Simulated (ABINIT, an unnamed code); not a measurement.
# KRb2InF6 (Fm-3m): changed settings of a GW run in ABINIT

What do changed inputs do to GW on KRb2InF6 (Fm-3m)?

Method: LDA and many-body steps on it, plane waves, in ABINIT 10.8.3.

## 1. Set-up

Symmetry: Fm-3m, No. 225, cubic system. The conventional cell has a = 9.091 Å, b = 9.091 Å, c = 9.091 Å, α = 90.00°, β = 90.00°, γ = 90.00°. Nearest to K lie 6 F at 2.47 Å. Nearest to Rb lie 12 F at 3.22 Å. In has 6 F at 2.07 Å nearest. F has 1 In at 2.07 Å and 1 K at 2.47 Å and 4 Rb at 3.22 Å nearest. Farther neighbours and most contacts between anions are not listed.

The cell and positions come from the Crystallography Open Database and are kept as given unless a step says otherwise.

## 2. Screening, 2×2×2 mesh, 202 bands, screening to 141.5 eV

This step: ABINIT 10.8.3; RPA screening on LDA, plane waves, norm-conserving pseudopotentials.

The RPA dielectric matrix is built and inverted for each q.

The input, run.abi:

```
acell 3*1.0 Angstrom
rprim 
  -0.000000000000 4.545515000000 4.545515000000
  4.545515000000 -0.000000000000 4.545515000000
  4.545515000000 4.545515000000 -0.000000000000
ntypat 4
znucl 19 37 49 9
natom 10
typat 1 2 2 3 4 4 4 4 4 4
xred 
  0.500000000000 0.500000000000 0.500000000000
  0.250000000000 0.250000000000 0.250000000000
  0.750000000000 0.750000000000 0.750000000000
  0.000000000000 -0.000000000000 -0.000000000000
  0.228000000000 0.228000000000 0.772000000000
  0.772000000000 0.772000000000 0.228000000000
  0.772000000000 0.228000000000 0.228000000000
  0.228000000000 0.772000000000 0.772000000000
  0.228000000000 0.772000000000 0.228000000000
  0.772000000000 0.228000000000 0.772000000000
pp_dirpath "pseudos"
pseudos "K.upf, Rb.upf, In.upf, F.upf"
ecut 36
ngkpt 2 2 2
nshiftk 1
shiftk 0 0 0
kptopt 1
chksymbreak 0
istwfk *1
occopt 1
irdwfk 1
optdriver 3
nband 202
ecuteps 5.2
inclvkb 2
awtr 1
symchi 1
indata_prefix "in"
outdata_prefix "out"
tmpdata_prefix "tmp"
```

Launch:

```bash
> OMP_NUM_THREADS=1 mpirun -n 8 abinit run.abi > log
```

The program printed:

```text
.Version 10.8.3 of ABINIT. v10.8.2 released Aug 2026.

 Symmetries : space group Fm -3 m (#225); Bravais cF (face-center cubic)
[... echo of the input left out ...]
== DATASET  1 ==================================================================
-   mpi_nproc: 8, omp_nthreads: 1 (-1 if OMP is not activated)

--- !DatasetInfo
iteration_state: {dtset: 1, }
dimensions: {natom: 10, nkpt: 3, mband: 202, nsppol: 1, nspinor: 1, nspden: 1, mpw: 13107, }
cutoff_energies: {ecut:  36.0, pawecutdg:  -1.0, }
electrons: {nelect:   9.00000000E+01, charge:   0.00000000E+00, occopt:   1.00000000E+00, tsmear:   1.00000000E-02, }

 SCREENING: Calculation of the susceptibility and dielectric matrices

 Based on a program developped by R.W. Godby, V. Olevano, G. Onida, and L. Reining.
 Incorporated in ABINIT by V. Olevano, G.-M. Rignanese, and M. Torrent.
.Using double precision arithmetic ; gwpc =  8

[... cell and pseudopotentials left out ...]
--------------------------------------------------------------------------------

 ==== K-mesh for the wavefunctions ====
 Number of points in the irreducible wedge :     3
[... list of points left out ...]
 Together with 48 symmetry operations and time-reversal symmetry
 yields     8 points in the full Brillouin Zone.

 ==== Q-mesh for the screening function ====
 Number of points in the irreducible wedge :     3
[... list of points left out ...]
 Together with 48 symmetry operations and time-reversal symmetry
 yields     8 points in the full Brillouin Zone.

 setmesh: FFT mesh size selected  =    45x   45x   45
          total number of points  =        91125

 vcoul_init : cutoff-mode = AUXILIARY_FUNCTION
 q-points for optical limit:   1
     1)      0.000010    0.000020    0.000030

- screening: taking advantage of time-reversal symmetry
- Maximum band index for partially occupied states nbvw = 45
- Remaining bands to be divided among processors   nbcw = 157
- Number of bands treated by each node ~19

 Number of electrons calculated from density =   90.0000; Expected =   90.0000
 average of density, n =  0.071001
 r_s =    1.4981
 omega_plasma =   25.7033 [eV]

 calculating chi0 at frequencies [eV] :
  1    0.000000E+00    0.000000E+00
  2    0.000000E+00    2.570330E+01

--------------------------------------------------------------------------------
  q-point number  1        q = ( 0.000000, 0.000000, 0.000000) [r.l.u.]
--------------------------------------------------------------------------------
[... chi0 elements left out ...]
 For q-point:  0.000010 0.000020 0.000030
  dielectric constant =   2.0731
  dielectric constant without local fields =   2.2823

  Average fulfillment of the sum rule on Im[epsilon] for q-point    1 :     46.38  [%]
[... wings left out ...]
  q-point number  2        q = ( 0.500000, 0.000000, 0.000000) [r.l.u.]
--------------------------------------------------------------------------------
[... chi0 elements left out ...]
  Average fulfillment of the sum rule on Im[epsilon] for q-point    2 :     50.97  [%]

 [... 1 further q-points ...]
```

Run time: 71 s. Hardware: 8 MPI ranks of Intel Xeon 6975P-C (Granite Rapids), shared host; peak memory 4.7 GiB.

Numbers from this step:

- ε∞ with local fields, on this mesh, along the program's q direction: 2.073
- the same without local fields: 2.282
- plasma frequency: 25.70 eV
- plane waves in the screening matrix: 725

Local fields lower ε∞ by 9 %. On a Γ-centred mesh this coarse the value itself is usually too large, while a short band sum pulls it down.

## 3. Base

The self-energy is evaluated for the states that the input lists, and the levels follow from it, in one-shot runs by the linearised quasiparticle equation.

This step: G0W0 on LDA, plane waves, norm-conserving pseudopotentials.

Changes to run.abi since step 2:

```diff
@@ -31,8 +31,17 @@
 irdwfk 1
-optdriver 3
+optdriver 4
 nband 202
+gwcalctyp 0
+ecutsigx 36
+symsigma 1
+nkptgw 2
+kptgw 
+  0.5000000000 0.0000000000 0.0000000000
+  0.0000000000 0.0000000000 0.0000000000
+bdgw 
+  44 47
+  43 48
 ecuteps 5.2
-inclvkb 2
-awtr 1
-symchi 1
+irdscr 1
+ppmodel 1
 indata_prefix "in"
```

The program printed:

```text
.Version 10.8.3 of ABINIT. v10.8.2 released Aug 2026.

 Symmetries : space group Fm -3 m (#225); Bravais cF (face-center cubic)
[... echo of the input left out ...]
== DATASET  1 ==================================================================
-   mpi_nproc: 8, omp_nthreads: 1 (-1 if OMP is not activated)

--- !DatasetInfo
iteration_state: {dtset: 1, }
dimensions: {natom: 10, nkpt: 3, mband: 202, nsppol: 1, nspinor: 1, nspden: 1, mpw: 13107, }
cutoff_energies: {ecut:  36.0, pawecutdg:  -1.0, }
electrons: {nelect:   9.00000000E+01, charge:   0.00000000E+00, occopt:   1.00000000E+00, tsmear:   1.00000000E-02, }

 SIGMA: Calculation of the GW corrections

 Based on a program developped by R.W. Godby, V. Olevano, G. Onida, and L. Reining.
 Incorporated in ABINIT by V. Olevano, G.-M. Rignanese, and M. Torrent.
.Using double precision arithmetic ; gwpc =  8

[... cell and pseudopotentials left out ...]
--------------------------------------------------------------------------------

 ==== K-mesh for the wavefunctions ====
 Number of points in the irreducible wedge :     3
[... list of points left out ...]
 Together with 48 symmetry operations and time-reversal symmetry
 yields     8 points in the full Brillouin Zone.

 ==== Q-mesh for screening function ====
 Number of points in the irreducible wedge :     3
[... list of points left out ...]
 Together with 48 symmetry operations and time-reversal symmetry
 yields     8 points in the full Brillouin Zone.

 vcoul_init : cutoff-mode = AUXILIARY_FUNCTION
 q-points for optical limit:   1
     1)      0.000010    0.000020    0.000030
 setmesh: FFT mesh size selected  =    72x   72x   72
          total number of points  =       373248

 Number of electrons calculated from density =   90.0000; Expected =   90.0000
 average of density, n =  0.071001
 r_s =    1.4981
 omega_plasma =   25.7033 [eV]

 === KS Band Gaps ===
  >>>> For spin  1
   Minimum direct gap =   5.3583 [eV], located at k-point      :   0.0000  0.0000  0.0000
   Fundamental gap    =   5.2661 [eV], Top of valence bands at :   0.5000  0.0000  0.0000
                                       Bottom of conduction at :   0.0000  0.0000  0.0000
 SIGMA fundamental parameters:
 PLASMON POLE MODEL  1
 number of plane-waves for SigmaX                13107
 number of plane-waves for SigmaC and W            725
 number of plane-waves for wavefunctions         13107
 number of bands                                   202
 number of independent spin polarizations            1
 number of spinorial components                      1
 number of k-points in IBZ                           3
 number of q-points in IBZ                           3
 number of symmetry operations                      48
 number of k-points in BZ                            8
 number of q-points in BZ                            8
 number of frequencies for dSigma/dE                 9
 frequency step for dSigma/dE [eV]                0.25
 number of omega for Sigma on real axis              0
 max omega for Sigma on real axis  [eV]           0.00
 zcut for avoiding poles [eV]                     0.10

 EPSILON^-1 parameters (SCR file):
 dimension of the eps^-1 matrix on file            725
 dimension of the eps^-1 matrix used               725
 number of plane-waves for wavefunctions         13107
 number of bands                                   202
 number of q-points in IBZ                           3
 number of frequencies                               2
 number of real frequencies                          1
 number of imag frequencies                          1

 matrix elements of self-energy operator (all in [eV])

 Perturbative Calculation

--- !SelfEnergy_ee
iteration_state: {dtset: 1, }
kpoint     : [   0.500,    0.000,    0.000, ]
spin       : 1
KS_gap     :    6.662
QP_gap     :   10.776
Delta_QP_KS:    4.114
data: !SigmaeeData |
     Band     E0 <VxcDFT>   SigX SigC(E0)      Z dSigC/dE  Sig(E)    E-E0       E
       44  -1.439 -23.263 -30.029   4.898   0.811  -0.233 -24.778  -1.515  -2.955
       45  -1.439 -23.263 -30.029   4.898   0.811  -0.233 -24.778  -1.515  -2.955
       46   5.222 -15.623 -10.574  -2.058   0.869  -0.151 -13.024   2.599   7.821
       47   6.491 -10.257  -5.455  -2.461   0.889  -0.125  -8.176   2.081   8.572

--- !SelfEnergy_ee
iteration_state: {dtset: 1, }
kpoint     : [   0.000,    0.000,    0.000, ]
spin       : 1
KS_gap     :    5.358
QP_gap     :    9.229
Delta_QP_KS:    3.870
data: !SigmaeeData |
     Band     E0 <VxcDFT>   SigX SigC(E0)      Z dSigC/dE  Sig(E)    E-E0       E
       43  -1.531 -22.100 -29.597   5.353   0.802  -0.248 -23.818  -1.718  -3.250
       44  -1.531 -22.100 -29.597   5.353   0.802  -0.248 -23.818  -1.718  -3.250
       45  -1.531 -22.100 -29.597   5.353   0.802  -0.248 -23.818  -1.718  -3.250
       46   3.827 -11.717  -6.952  -2.336   0.886  -0.129  -9.564   2.152   5.979
       47   7.409  -8.254  -3.378  -2.505   0.901  -0.110  -6.117   2.137   9.546
       48   7.409  -8.254  -3.378  -2.505   0.901  -0.110  -6.117   2.137   9.546

== END DATASET(S) ==============================================================
================================================================================

 -outvars: echo values of variables after computation  --------
           etotal      0.0000000000E+00
            nband         202
             nkpt           3
          spgroup         225
 [... the other variables as echoed above ...]

 Calculation completed.
```

Elapsed: 32 s, on 8 MPI ranks; peak memory 3.6 GiB.

This step gave:

* G0W0 gap on the points computed: 8.934 eV
* starting gap on the mesh: 5.266 eV
* k of the valence top: 0.5, 0, 0
* k of the conduction bottom: 0, 0, 0
* Z at the valence top: 0.811
* Z at the conduction bottom: 0.886
* least direct G0W0 gap on the computed points: 9.229 eV

The gap on the mesh goes from 5.27 eV to 8.93 eV, a correction of +3.67 eV.

## 4. Scissors in G

Changes to run.abi since step 3:

```diff
@@ -46,2 +46,3 @@
 ppmodel 1
+mbpt_sciss 0.5 eV
 indata_prefix "in"
```

The program printed:

```text
.Version 10.8.3 of ABINIT. v10.8.2 released Aug 2026.

 Symmetries : space group Fm -3 m (#225); Bravais cF (face-center cubic)
[... echo of the input left out ...]
== DATASET  1 ==================================================================
-   mpi_nproc: 8, omp_nthreads: 1 (-1 if OMP is not activated)

--- !DatasetInfo
iteration_state: {dtset: 1, }
dimensions: {natom: 10, nkpt: 3, mband: 202, nsppol: 1, nspinor: 1, nspden: 1, mpw: 13107, }
cutoff_energies: {ecut:  36.0, pawecutdg:  -1.0, }
electrons: {nelect:   9.00000000E+01, charge:   0.00000000E+00, occopt:   1.00000000E+00, tsmear:   1.00000000E-02, }

 SIGMA: Calculation of the GW corrections

 Based on a program developped by R.W. Godby, V. Olevano, G. Onida, and L. Reining.
 Incorporated in ABINIT by V. Olevano, G.-M. Rignanese, and M. Torrent.
.Using double precision arithmetic ; gwpc =  8

[... cell and pseudopotentials left out ...]
--------------------------------------------------------------------------------

 ==== K-mesh for the wavefunctions ====
 Number of points in the irreducible wedge :     3
[... list of points left out ...]
 Together with 48 symmetry operations and time-reversal symmetry
 yields     8 points in the full Brillouin Zone.

 ==== Q-mesh for screening function ====
 Number of points in the irreducible wedge :     3
[... list of points left out ...]
 Together with 48 symmetry operations and time-reversal symmetry
 yields     8 points in the full Brillouin Zone.

 vcoul_init : cutoff-mode = AUXILIARY_FUNCTION
 q-points for optical limit:   1
     1)      0.000010    0.000020    0.000030
 setmesh: FFT mesh size selected  =    72x   72x   72
          total number of points  =       373248

 Number of electrons calculated from density =   90.0000; Expected =   90.0000
[...]
max omega for Sigma on real axis  [eV]           0.00
 zcut for avoiding poles [eV]                     0.10
 scissor energy [eV]                              0.50

 EPSILON^-1 parameters (SCR file):
 dimension of the eps^-1 matrix on file            725
 dimension of the eps^-1 matrix used               725
 number of plane-waves for wavefunctions         13107
 number of bands                                   202
 number of q-points in IBZ                           3
 number of frequencies                               2
 number of real frequencies                          1
 number of imag frequencies                          1

 matrix elements of self-energy operator (all in [eV])

 Perturbative Calculation

--- !SelfEnergy_ee
iteration_state: {dtset: 1, }
kpoint     : [   0.500,    0.000,    0.000, ]
spin       : 1
KS_gap     :    6.662
QP_gap     :   10.818
Delta_QP_KS:    4.157
data: !SigmaeeData |
     Band     E0 <VxcDFT>   SigX SigC(E0)      Z dSigC/dE  Sig(E)    E-E0       E
       44  -1.439 -23.263 -30.029   4.910   0.811  -0.233 -24.769  -1.507  -2.946
       45  -1.439 -23.263 -30.029   4.910   0.811  -0.233 -24.769  -1.507  -2.946
       46   5.222 -15.623 -10.574  -2.077   0.870  -0.150 -12.972   2.650   7.873
[...]
--- !SelfEnergy_ee
iteration_state: {dtset: 1, }
kpoint     : [   0.000,    0.000,    0.000, ]
spin       : 1
KS_gap     :    5.358
QP_gap     :    9.270
Delta_QP_KS:    3.911
data: !SigmaeeData |
     Band     E0 <VxcDFT>   SigX SigC(E0)      Z dSigC/dE  Sig(E)    E-E0       E
[...]
47   7.409  -8.254  -3.378  -2.509   0.901  -0.109  -6.072   2.183   9.592
       48   7.409  -8.254  -3.378  -2.509   0.901  -0.109  -6.072   2.183   9.592

== END DATASET(S) ==============================================================
================================================================================

 -outvars: echo values of variables after computation  --------
           etotal      0.0000000000E+00
            nband         202
             nkpt           3
          spgroup         225
 [... the other variables as echoed above ...]

 Calculation completed.
```

Elapsed: 44 s, on 8 MPI ranks; peak memory 3.4 GiB; 5.8 min of CPU time.

This step gave:

* G0W0 gap on the points computed: 8.973 eV
* starting gap on the mesh: 5.266 eV
* k of the valence top: 0.5, 0, 0
* k of the conduction bottom: 0, 0, 0
* Z at the valence top: 0.811
* Z at the conduction bottom: 0.887
* least direct G0W0 gap on the computed points: 9.27 eV

## 5. The runs together

Times are wall times on 8 MPI ranks of Intel Xeon 6975P-C (Granite Rapids), shared host, good to a factor of about two. A run's time includes the screening step that it read.

```
          run   mesh  bands  screening cutoff (eV)  DFT gap (eV)  gap on the mesh (eV)  direct (eV)  ε∞ used     time
         base  2×2×2    202                  141.5         5.266                 8.934        9.229     2.07  1.7 min
scissors in G  2×2×2    202                  141.5         5.266                 8.973        9.270     2.07  1.9 min
```

## 6. Summary of results

```
base          : 8.934 eV
scissors in G : 8.973 eV
known limits  : not at the basis limit; no spin-orbit coupling; coarse k mesh
```

What this shows: Scissors in G: +0.039 eV against base (keys changed: mbpt_sciss). Bands and cutoff are finite, so the gap is not at the basis limit. The miss can reach some tenths of an eV and take either sign; the mesh is an error of its own. In the G0W0 runs levels were corrected at 2 k points alone, so a gap called «on the mesh» is the least over those, and an edge elsewhere would be missed. The 2×2×2 mesh is coarse for this cell, which bears on the long-range parts of exchange and screening. The many-body steps are scalar-relativistic: spin-orbit coupling is not in them.

[Paths, hosts, dates, memory and timing lines, banners, echoed tables and standing remarks are left out of the program output.]

[Logs are printed without paths, hosts, clocks, repeated set-up lines and the standing remarks that a program may print on its own settings, such as how far it seeks lower states.]

[Runs of the session that timed out or met a known fault of the program may be left out.]

[Hosts, paths, dates, database ids (printed as entryN), source tags and the programs' standing remarks are cut or masked in the printed files.]

[G0W0 gaps are taken among the corrected bands and points alone; a level outside them can change the order at an edge.]

[Where the unnamed code stands beside ABINIT at settings called matched, ABINIT's density can come from a denser mesh and the files from another edition; pairs whose starting gaps differed by over 0.03 eV were left out, so agreement reads better than it is.]
